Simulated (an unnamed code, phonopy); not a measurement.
# RbCl: free energy at 300 K against volume, fitted and tested on a withheld row

The database entry behind the starting cell differs from later determinations by our own check (about 0.5 % short), so it need not match the best structure at ambient conditions.

System: RbCl, 1 Rb and 1 Cl in the cell, space group Fm-3m. From the study “RbCl (Fm-3m): thermal expansion from first principles”.

Method: DFT PBE+D3(BJ), scalar-relativistic, plane waves, PAW (unnamed code). Settings shared by all rows: 8×8×8 k-mesh, fixed occupations.

The table, with one value held back:

```csv
volume (Å³/atom),free energy at 300 K (meV/atom)
35.75,4.93
36.289,3.59
36.927,?
37.53,3.18
38.143,4.18
38.766,5.90
```

Q: What free energy at 300 K should the row at volume = 36.927 Å³/atom hold? Fit a suitable law to the other rows.

**Law.** Energy against volume follows the Birch–Murnaghan form, which is a polynomial in the Eulerian strain: second order (which fixes B′ at 4), a parabola in t = (V/37.53)^(−2/3) − 1. In symbols, E = c0 + c1 t + c2 t², with free energy at 300 K in meV/atom.

**Fit.** Least squares on 5 rows gives c0 = 3.1775, c1 = -56.6086 and c2 = 3328.03.

```csv
volume (Å³/atom),t,computed,fit,computed − fit
35.75,0.032924,4.93,4.921,0.009
36.289,0.02267,3.59,3.605,-0.015
37.53,0,3.18,3.178,0.002
38.143,-0.010743,4.18,4.170,0.010
38.766,-0.02137,5.90,5.907,-0.007
```

The slope vanishes at t = 0.008505, so the minimum lies at V = 37.53 × (1 + t)^(−3/2) = 37.06 Å³/atom. There B = V d²E/dV² = (4/9)(1 + t)² (d²E/dt²) / V = 13 GPa.

**Prediction.** At volume = 36.927 Å³/atom, t = 0.010857, so the law predicts 2.955 meV/atom. The computed value is 2.94 meV/atom, 0.015 below the prediction. The row lies between fitted rows, so this is an interpolation. The miss is 1.6 times the rms residual of the fit, 0.010.

Measured cost of this study's runs, whether or not they are used above (unnamed code, PBE+D3(BJ), RbCl, 2 atoms, k-mesh 8×8×8), all on 4 threads of Intel Xeon at 2.70GHz, shared host:

| run | cutoff | q-mesh | wall time |
| --- | --- | --- | --- |
| cell relaxation | 420 eV | – | 5.1 s |
| DFPT phonons and thermal expansion | 487.2 eV | 4×4×4 | 22 min |

[Logs are printed without paths, hosts, clocks, repeated set-up lines and the standing remarks that a program may print on its own settings, such as how far it seeks lower states.]

[Hosts, paths, dates, database ids (printed as entryN), source tags and the programs' standing remarks are cut or masked in the printed files.]

[A step with changed settings may run another functional than the one named; its input shows which.]
